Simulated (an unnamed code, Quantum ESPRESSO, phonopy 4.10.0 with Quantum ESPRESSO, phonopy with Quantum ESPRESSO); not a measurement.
# CeAl (Pm-3m): converging finite-displacement phonons, part 2 of 2

Aim: how the phonons of CeAl (Pm-3m) from displaced cells move with one setting.

Quantum ESPRESSO 7.5; DFT PBEsol, scalar-relativistic, plane waves, PseudoDojo norm-conserving, 4f in core pseudopotentials (first level; the others are named where they enter).

So far. Step 8 (The two compared: Quantum ESPRESSO PBEsol PseudoDojo 40 …): The largest difference on the solved modes is 0.10 cm⁻¹, 0.051 % of the first level's highest frequency.

### Step 10. Force constants by phonopy, shift 0.005 Å

phonons.py reads:

```python
import numpy as np
import phonopy

ph = phonopy.load('phonopy_disp.yaml', produce_fc=False, is_nac=False)
f = np.load('forces.npy')
ph.forces = f - f.mean(axis=1, keepdims=True)
ph.produce_force_constants()
ph.symmetrize_force_constants()
ph.run_qpoints([[0, 0, 0]])
print('THz', np.round(ph.qpoints.frequencies[0], 3))
ph.set_irreps([0, 0, 0], degeneracy_tolerance=0.05)
ph.show_irreps()
```

The run is started by

```sh
> python phonons.py
```

What it wrote:

```text
THz [-0.    -0.     0.     5.931  5.931  5.931]

-------------------------------
  Irreducible representations
-------------------------------
q-point: [0. 0. 0.]
Point group: m-3m
Point group at q-point: m-3m

Original rotation matrices:

     1         2         3         4         5         6
 --------  --------  --------  --------  --------  --------
  1  0  0  -1  0  0   0 -1  0   0  1  0  -1  0  0   1  0  0
  0  1  0   0 -1  0   1  0  0  -1  0  0   0 -1  0   0  1  0
  0  0  1   0  0 -1   0  0  1   0  0 -1   0  0  1   0  0 -1

     7         8         9        10        11        12
 --------  --------  --------  --------  --------  --------
[...]
13        14        15        16        17        18
 --------  --------  --------  --------  --------  --------
[...]
37        38        39        40        41        42
[...]
43        44        45        46        47        48
[...]
Transformation matrix:

 1.000  0.000  0.000
 0.000  1.000  0.000
 0.000  0.000  1.000

[...]
C4        S4       C4^2       sgh       C2        sgd
[...]
C4^2       sgh       C2        sgd       C3        S6
[...]
C2        sgd       C3        S6        C4        S4
[...]
C3        S6        C2        sgd       C3        S6
[...]
C4        S4        C3        S6        C4        S4
[...]
C3        S6        C2        sgd       C3        S6
 --------  --------  --------  --------  --------  --------
[...]
C2        sgd       C3        S6        C4        S4
 --------  --------  --------  --------  --------  --------
[...]
0  0 -1   0  0  1   0  0 -1   0  0  1   0  0 -1   0  0  1
  0 -1  0   0  1  0  -1  0  0   1  0  0   0  1  0   0 -1  0

Character table:

  1 (  -0.000): T1u
    ( 3,   0.0) ( 3, 180.0) ( 1,   0.0) ( 1, 180.0) ( 1, 180.0) ( 1,   0.0)
    ( 1,   0.0) ( 1, 180.0) ( 1, 180.0) ( 1,   0.0) ( 1, 180.0) ( 1,   0.0)
    ( 1, 180.0) ( 1,   0.0) ( 1, 180.0) ( 1,   0.0) ( 0,   0.0) ( 0,   0.0)
[...]
4 (   5.931): T1u
[...]
( 0,   0.0) ( 0,   0.0) ( 1, 180.0) ( 1,   0.0) ( 0,   0.0) ( 0,   0.0)
    ( 1, 180.0) ( 1,   0.0) ( 0,   0.0) ( 0,   0.0) ( 1,   0.0) ( 1, 180.0)
```

The highest optical mode goes from 197.9 cm⁻¹ in the first run to 197.8 cm⁻¹ in the same cell.

### Step 11. The two compared: Quantum ESPRESSO PBEsol PseudoDojo 40 (own cell), shift 0.02 A and Quantum ESPRESSO PBEsol PseudoDojo 40, shift 0.005 A

Modes are paired by rank here, not by symmetry.

Numbers from this step:

| Item | Value |
| --- | --- |
| root-mean-square difference | 0.08 cm⁻¹ |
| largest difference | 0.08 cm⁻¹ |

Mode numbers are those of the first run; the acoustic modes at Γ are left out. Frequencies side by side, by row:

| q (reciprocal lattice) | mode | Quantum ESPRESSO PBEsol PseudoDojo 40 (own cell), shift 0.02 A (cm⁻¹) | Quantum ESPRESSO PBEsol PseudoDojo 40, shift 0.005 A (cm⁻¹) |
| --- | --- | --- | --- |
| 0 0 0 | 4 | 197.9 | 197.8 |
| 0 0 0 | 5 | 197.9 | 197.8 |
| 0 0 0 | 6 | 197.9 | 197.8 |

The largest difference on the solved modes is 0.08 cm⁻¹, 0.040 % of the first level's highest frequency.

### Step 12. Forces on displaced atoms, shift 0.05 Å

forces.py reads:

```python
import os
import numpy as np
from ase.io import read, write
from ase.calculators.espresso import Espresso, EspressoProfile
from glob import glob

def calculator(label):
    return Espresso(profile=EspressoProfile(command='mpirun -n 2 pw.x -nk 2', pseudo_dir=os.path.abspath('pseudo')), directory=label,
                    pseudopotentials={'Ce': 'Ce.upf', 'Al': 'Al.upf'}, kpts=(12, 12, 12),
                    input_data=dict(ecutwfc=40.0, ecutrho=160.0, occupations='smearing', smearing='fd', degauss=0.00735, conv_thr=1e-10,
                                    mixing_beta=0.7, electron_maxstep=200, tprnfor=True, tstress=False, input_dft='pbesol'))

forces = []
for name in sorted(glob('POSCAR-*')):
    atoms = read(name, format='vasp')
    atoms.calc = calculator(name.replace('POSCAR', 'disp'))
    forces.append(atoms.get_forces())
    print(name, 'energy', round(atoms.get_potential_energy(), 6), 'eV  largest force', round(float(abs(forces[-1]).max()), 5), 'eV/A', flush=True)
np.save('forces.npy', np.array(forces))
```

POSCAR reads:

```
Ce Al
 1.0000000000000000
     3.7458667999999999    0.0000000000000000    0.0000000000000000
     0.0000000000000000    3.7458667999999999    0.0000000000000000
     0.0000000000000000    0.0000000000000000    3.7458667999999999
 Ce  Al 
   1   1
Direct
  0.5000000000000000  0.5000000000000000  0.5000000000000000
  0.0000000000000000  0.0000000000000000  0.0000000000000000
```

displace.py reads:

```python
import phonopy
from phonopy.interface.calculator import read_crystal_structure, write_supercells_with_displacements

cell, info = read_crystal_structure('POSCAR', interface_mode='vasp')
ph = phonopy.Phonopy(cell, supercell_matrix=[1, 1, 1], primitive_matrix='P')
ph.generate_displacements(distance=0.05)
write_supercells_with_displacements('vasp', ph.supercell, ph.supercells_with_displacements)
ph.save('phonopy_disp.yaml')
print(len(ph.supercells_with_displacements), 'displaced supercells of', len(ph.supercell), 'atoms')
```

The run is started by

```sh
> python displace.py
> python forces.py
```

What it wrote:

```text
POSCAR-001 energy -1034.384512 eV  largest force 0.16292 eV/A
POSCAR-002 energy -1034.384512 eV  largest force 0.16292 eV/A
```

The largest force component is 0.16 eV/Å.

### Step 13. Force constants by phonopy, shift 0.05 Å

phonons.py is that of step 10.

The run is started by

```sh
> python phonons.py
```

What it wrote:

```text
THz [0.    0.    0.    5.933 5.933 5.933]

-------------------------------
  Irreducible representations
-------------------------------
q-point: [0. 0. 0.]
Point group: m-3m
Point group at q-point: m-3m

Original rotation matrices:

     1         2         3         4         5         6
 --------  --------  --------  --------  --------  --------
  1  0  0  -1  0  0   0 -1  0   0  1  0  -1  0  0   1  0  0
  0  1  0   0 -1  0   1  0  0  -1  0  0   0 -1  0   0  1  0
  0  0  1   0  0 -1   0  0  1   0  0 -1   0  0  1   0  0 -1

     7         8         9        10        11        12
 --------  --------  --------  --------  --------  --------
[...]
13        14        15        16        17        18
 --------  --------  --------  --------  --------  --------
[...]
37        38        39        40        41        42
[...]
43        44        45        46        47        48
[...]
Transformation matrix:

 1.000  0.000  0.000
 0.000  1.000  0.000
 0.000  0.000  1.000

Rotation matrices after transformation matrix:

[...]
C4        S4       C4^2       sgh       C2        sgd
[...]
C4^2       sgh       C2        sgd       C3        S6
[...]
C2        sgd       C3        S6        C4        S4
[...]
C3        S6        C2        sgd       C3        S6
[...]
C4        S4        C3        S6        C4        S4
[...]
C3        S6        C2        sgd       C3        S6
 --------  --------  --------  --------  --------  --------
[...]
C2        sgd       C3        S6        C4        S4
 --------  --------  --------  --------  --------  --------
[...]
0  0 -1   0  0  1   0  0 -1   0  0  1   0  0 -1   0  0  1
  0 -1  0   0  1  0  -1  0  0   1  0  0   0  1  0   0 -1  0

Character table:

  1 (   0.000): T1u
    ( 3,   0.0) ( 3, 180.0) ( 1,   0.0) ( 1, 180.0) ( 1, 180.0) ( 1,   0.0)
    ( 1,   0.0) ( 1, 180.0) ( 1, 180.0) ( 1,   0.0) ( 1, 180.0) ( 1,   0.0)
    ( 1, 180.0) ( 1,   0.0) ( 1, 180.0) ( 1,   0.0) ( 0,   0.0) ( 0,   0.0)
[...]
4 (   5.933): T1u
[...]
( 0,   0.0) ( 0,   0.0) ( 1, 180.0) ( 1,   0.0) ( 0,   0.0) ( 0,   0.0)
    ( 1, 180.0) ( 1,   0.0) ( 0,   0.0) ( 0,   0.0) ( 1,   0.0) ( 1, 180.0)
```

The highest optical mode goes from 197.9 cm⁻¹ in the first run to 197.9 cm⁻¹ in the same cell.

### Step 14. The two compared: Quantum ESPRESSO PBEsol PseudoDojo 40 (own cell), shift 0.02 A and Quantum ESPRESSO PBEsol PseudoDojo 40, shift 0.05 A

Modes are paired by rank here, not by symmetry.

Worked out from the results:

* root-mean-square difference: 0.01 cm⁻¹
* largest difference: 0.01 cm⁻¹

Mode numbers are those of the first run; the acoustic modes at Γ are left out. Frequencies side by side, by row:

| q (reciprocal lattice) | mode | Quantum ESPRESSO PBEsol PseudoDojo 40 (own cell), shift 0.02 A (cm⁻¹) | Quantum ESPRESSO PBEsol PseudoDojo 40, shift 0.05 A (cm⁻¹) |
| --- | --- | --- | --- |
| 0 0 0 | 4 | 197.9 | 197.9 |
| 0 0 0 | 5 | 197.9 | 197.9 |
| 0 0 0 | 6 | 197.9 | 197.9 |

The largest difference on the solved modes is 0.01 cm⁻¹, 0.0051 % of the first level's highest frequency.

### Step 15. Displaced cells, shift 0.1 Å

forces.py is that of step 12.

POSCAR is that of step 12.

displace.py, as its differences from that of step 12:

```diff
@@ -5,3 +5,3 @@
 ph = phonopy.Phonopy(cell, supercell_matrix=[1, 1, 1], primitive_matrix='P')
-ph.generate_displacements(distance=0.05)
+ph.generate_displacements(distance=0.1)
 write_supercells_with_displacements('vasp', ph.supercell, ph.supercells_with_displacements)
```

The run is started by

```sh
> python displace.py
> python forces.py
```

What it wrote:

```text
POSCAR-001 energy -1034.372283 eV  largest force 0.32623 eV/A
POSCAR-002 energy -1034.372283 eV  largest force 0.32623 eV/A
```

The largest force component is 0.33 eV/Å.

### Step 16. From forces to phonons, shift 0.1 Å

phonons.py is that of step 13.

The run is started by

```sh
> python phonons.py
```

What it wrote:

```text
THz [-0.     0.     0.     5.936  5.936  5.936]

-------------------------------
  Irreducible representations
-------------------------------
q-point: [0. 0. 0.]
Point group: m-3m
Point group at q-point: m-3m

Original rotation matrices:

     1         2         3         4         5         6
 --------  --------  --------  --------  --------  --------
  1  0  0  -1  0  0   0 -1  0   0  1  0  -1  0  0   1  0  0
  0  1  0   0 -1  0   1  0  0  -1  0  0   0 -1  0   0  1  0
  0  0  1   0  0 -1   0  0  1   0  0 -1   0  0  1   0  0 -1

     7         8         9        10        11        12
 --------  --------  --------  --------  --------  --------
[...]
13        14        15        16        17        18
 --------  --------  --------  --------  --------  --------
[...]
37        38        39        40        41        42
[...]
43        44        45        46        47        48
[...]
Transformation matrix:

 1.000  0.000  0.000
 0.000  1.000  0.000
 0.000  0.000  1.000

[...]
C4        S4       C4^2       sgh       C2        sgd
[...]
C4^2       sgh       C2        sgd       C3        S6
[...]
C2        sgd       C3        S6        C4        S4
[...]
C3        S6        C2        sgd       C3        S6
[...]
C4        S4        C3        S6        C4        S4
[...]
C3        S6        C2        sgd       C3        S6
 --------  --------  --------  --------  --------  --------
[...]
C2        sgd       C3        S6        C4        S4
 --------  --------  --------  --------  --------  --------
[...]
0  0 -1   0  0  1   0  0 -1   0  0  1   0  0 -1   0  0  1
  0 -1  0   0  1  0  -1  0  0   1  0  0   0  1  0   0 -1  0

Character table:

  1 (  -0.000): T1u
    ( 3,   0.0) ( 3, 180.0) ( 1,   0.0) ( 1, 180.0) ( 1, 180.0) ( 1,   0.0)
    ( 1,   0.0) ( 1, 180.0) ( 1, 180.0) ( 1,   0.0) ( 1, 180.0) ( 1,   0.0)
    ( 1, 180.0) ( 1,   0.0) ( 1, 180.0) ( 1,   0.0) ( 0,   0.0) ( 0,   0.0)
[...]
4 (   5.936): T1u
[...]
( 0,   0.0) ( 0,   0.0) ( 1, 180.0) ( 1,   0.0) ( 0,   0.0) ( 0,   0.0)
    ( 1, 180.0) ( 1,   0.0) ( 0,   0.0) ( 0,   0.0) ( 1,   0.0) ( 1, 180.0)
```

The highest optical mode goes from 197.9 cm⁻¹ in the first run to 198.0 cm⁻¹ in the same cell.

### Step 17. The two compared: Quantum ESPRESSO PBEsol PseudoDojo 40 (own cell), shift 0.02 A and Quantum ESPRESSO PBEsol PseudoDojo 40, shift 0.1 A

Modes are paired by rank here, not by symmetry.

Numbers from this step:

| Item | Value |
| --- | --- |
| root-mean-square difference | 0.11 cm⁻¹ |
| largest difference | 0.11 cm⁻¹ |

Mode numbers are those of the first run; the acoustic modes at Γ are left out. Frequencies side by side, by row:

| q (reciprocal lattice) | mode | Quantum ESPRESSO PBEsol PseudoDojo 40 (own cell), shift 0.02 A (cm⁻¹) | Quantum ESPRESSO PBEsol PseudoDojo 40, shift 0.1 A (cm⁻¹) |
| --- | --- | --- | --- |
| 0 0 0 | 4 | 197.9 | 198 |
| 0 0 0 | 5 | 197.9 | 198 |
| 0 0 0 | 6 | 197.9 | 198 |

The largest difference on the solved modes is 0.11 cm⁻¹, 0.056 % of the first level's highest frequency.

### Step 18. Forces on displaced atoms, shift 0.2 Å

forces.py is that of step 15.

POSCAR is that of step 15.

displace.py, as its differences from that of step 15:

```diff
@@ -5,3 +5,3 @@
 ph = phonopy.Phonopy(cell, supercell_matrix=[1, 1, 1], primitive_matrix='P')
-ph.generate_displacements(distance=0.1)
+ph.generate_displacements(distance=0.2)
 write_supercells_with_displacements('vasp', ph.supercell, ph.supercells_with_displacements)
```

The run is started by

```sh
> python displace.py
> python forces.py
```

What it wrote:

```text
POSCAR-001 energy -1034.323274 eV  largest force 0.65435 eV/A
POSCAR-002 energy -1034.323274 eV  largest force 0.65435 eV/A
```

The largest force component is 0.65 eV/Å.

### Step 19. Force constants by phonopy, shift 0.2 Å

phonons.py is that of step 16.

The run is started by

```sh
> python phonons.py
```

What it wrote:

```text
THz [-0.     0.     0.     5.945  5.945  5.945]

-------------------------------
  Irreducible representations
-------------------------------
q-point: [0. 0. 0.]
Point group: m-3m
Point group at q-point: m-3m

Original rotation matrices:

     1         2         3         4         5         6
 --------  --------  --------  --------  --------  --------
  1  0  0  -1  0  0   0 -1  0   0  1  0  -1  0  0   1  0  0
  0  1  0   0 -1  0   1  0  0  -1  0  0   0 -1  0   0  1  0
  0  0  1   0  0 -1   0  0  1   0  0 -1   0  0  1   0  0 -1

     7         8         9        10        11        12
 --------  --------  --------  --------  --------  --------
[...]
13        14        15        16        17        18
 --------  --------  --------  --------  --------  --------
[...]
37        38        39        40        41        42
[...]
43        44        45        46        47        48
[...]
Transformation matrix:

 1.000  0.000  0.000
 0.000  1.000  0.000
 0.000  0.000  1.000

[...]
C4        S4       C4^2       sgh       C2        sgd
[...]
C4^2       sgh       C2        sgd       C3        S6
[...]
C2        sgd       C3        S6        C4        S4
[...]
C3        S6        C2        sgd       C3        S6
[...]
C4        S4        C3        S6        C4        S4
[...]
C3        S6        C2        sgd       C3        S6
 --------  --------  --------  --------  --------  --------
[...]
C2        sgd       C3        S6        C4        S4
 --------  --------  --------  --------  --------  --------
[...]
0  0 -1   0  0  1   0  0 -1   0  0  1   0  0 -1   0  0  1
  0 -1  0   0  1  0  -1  0  0   1  0  0   0  1  0   0 -1  0

Character table:

  1 (  -0.000): T1u
    ( 3,   0.0) ( 3, 180.0) ( 1,   0.0) ( 1, 180.0) ( 1, 180.0) ( 1,   0.0)
    ( 1,   0.0) ( 1, 180.0) ( 1, 180.0) ( 1,   0.0) ( 1, 180.0) ( 1,   0.0)
    ( 1, 180.0) ( 1,   0.0) ( 1, 180.0) ( 1,   0.0) ( 0,   0.0) ( 0,   0.0)
[...]
4 (   5.945): T1u
[...]
( 0,   0.0) ( 0,   0.0) ( 1, 180.0) ( 1,   0.0) ( 0,   0.0) ( 0,   0.0)
    ( 1, 180.0) ( 1,   0.0) ( 0,   0.0) ( 0,   0.0) ( 1,   0.0) ( 1, 180.0)
```

The highest optical mode goes from 197.9 cm⁻¹ in the first run to 198.3 cm⁻¹ in the same cell.

### Step 20. Side by side: Quantum ESPRESSO PBEsol PseudoDojo 40 (own cell), shift 0.02 A and Quantum ESPRESSO PBEsol PseudoDojo 40, shift 0.2 A

Modes are paired by rank here, not by symmetry.

Worked out from the results:

```yaml
root_mean_square_difference: 0.39 cm⁻¹
largest_difference: 0.39 cm⁻¹
```

Mode numbers are those of the first run; the acoustic modes at Γ are left out. Frequencies side by side, by row:

| q (reciprocal lattice) | mode | Quantum ESPRESSO PBEsol PseudoDojo 40 (own cell), shift 0.02 A (cm⁻¹) | Quantum ESPRESSO PBEsol PseudoDojo 40, shift 0.2 A (cm⁻¹) |
| --- | --- | --- | --- |
| 0 0 0 | 4 | 197.9 | 198.3 |
| 0 0 0 | 5 | 197.9 | 198.3 |
| 0 0 0 | 6 | 197.9 | 198.3 |

The largest difference on the solved modes is 0.39 cm⁻¹, 0.20 % of the first level's highest frequency.

### Step 21. The ladder

Results are set side by side.

Optical modes at the zone centre, no LO-TO term. Levels:

| level | volume (Å³/atom) | highest (cm⁻¹) | median (cm⁻¹) | lowest optical (cm⁻¹) | imaginary modes |
| --- | --- | --- | --- | --- | --- |
| Quantum ESPRESSO PBEsol PseudoDojo 40 (own cell), shift 0.02 A | 26.28 | 197.9 | 197.9 | 197.9 | 0 |
| Quantum ESPRESSO PBEsol PseudoDojo 40, shift 0.001 A | 26.28 | 198 | 198 | 198 | 0 |
| Quantum ESPRESSO PBEsol PseudoDojo 40, shift 0.005 A | 26.28 | 197.8 | 197.8 | 197.8 | 0 |
| Quantum ESPRESSO PBEsol PseudoDojo 40, shift 0.05 A | 26.28 | 197.9 | 197.9 | 197.9 | 0 |
| Quantum ESPRESSO PBEsol PseudoDojo 40, shift 0.1 A | 26.28 | 198 | 198 | 198 | 0 |
| Quantum ESPRESSO PBEsol PseudoDojo 40, shift 0.2 A | 26.28 | 198.3 | 198.3 | 198.3 | 0 |

The highest mode spans 197.8 to 198.3 cm⁻¹ over the rows.

### Step 22. What came out

```json
{
  "space group after relaxation": "Pm-3m",
  "highest and lowest optical mode, Quantum ESPRESSO PBEsol PseudoDojo 40 (own cell), shift 0.02 A": "198 and 198 cm⁻¹",
  "highest and lowest optical mode, Quantum ESPRESSO PBEsol PseudoDojo 40, shift 0.001 A": "198 and 198 cm⁻¹",
  "highest and lowest optical mode, Quantum ESPRESSO PBEsol PseudoDojo 40, shift 0.005 A": "198 and 198 cm⁻¹",
  "highest and lowest optical mode, Quantum ESPRESSO PBEsol PseudoDojo 40, shift 0.05 A": "198 and 198 cm⁻¹",
  "highest and lowest optical mode, Quantum ESPRESSO PBEsol PseudoDojo 40, shift 0.1 A": "198 and 198 cm⁻¹",
  "highest and lowest optical mode, Quantum ESPRESSO PBEsol PseudoDojo 40, shift 0.2 A": "198 and 198 cm⁻¹",
  "highest optical zone-centre mode (no LO-TO term) (first level)": "197.9 cm⁻¹"
}
```

**Reading.** Of the settings tried, shift 0.001 Å, shift 0.005 Å, shift 0.05 Å, shift 0.1 Å and shift 0.2 Å hold all modes within 2 cm⁻¹ of the first run, whose highest mode lies at 198 cm⁻¹. With Quantum ESPRESSO PBEsol the optical modes of CeAl at the zone centre lie at 198 cm⁻¹, so it is stable at Γ. The rows at large shifts hold anharmonic terms. No row of the table has an imaginary mode at the zone centre; other wavevectors were not solved. Against the first run, shift 0.05 Å comes nearest (0.0 cm⁻¹ at most) and shift 0.2 Å is farthest (0.4 cm⁻¹). The first run is the reference of this series, not a converged limit; all members share its relaxed cell. Only the limit of small shifts gives harmonic frequencies; anharmonic terms grow as the square of the shift, soonest in soft modes. Linewidths and thermal expansion are left out. Spin-orbit coupling is left out, which can matter for the heavy elements here. In a metal the frequencies hang on the k mesh and the smearing, most of all near Kohn anomalies. The runs are without spin polarisation, although the cell has an odd electron count or an open d or f shell, so a magnetic state was not tested. The 4f electrons are frozen in the core as for a trivalent ion, in files made for PBE, so their moments and any magnetic order are left out. The structure comes from a database and need not be the phase that is stable at ambient conditions.

[Host names and launcher messages were left out of these logs when they were recorded.]

[Logs are printed without paths, hosts, clocks, repeated set-up lines and the standing remarks that a program may print on its own settings, such as how far it seeks lower states.]

[Hosts, paths, dates, database ids (printed as entryN), source tags and the programs' standing remarks are cut or masked in the printed files.]
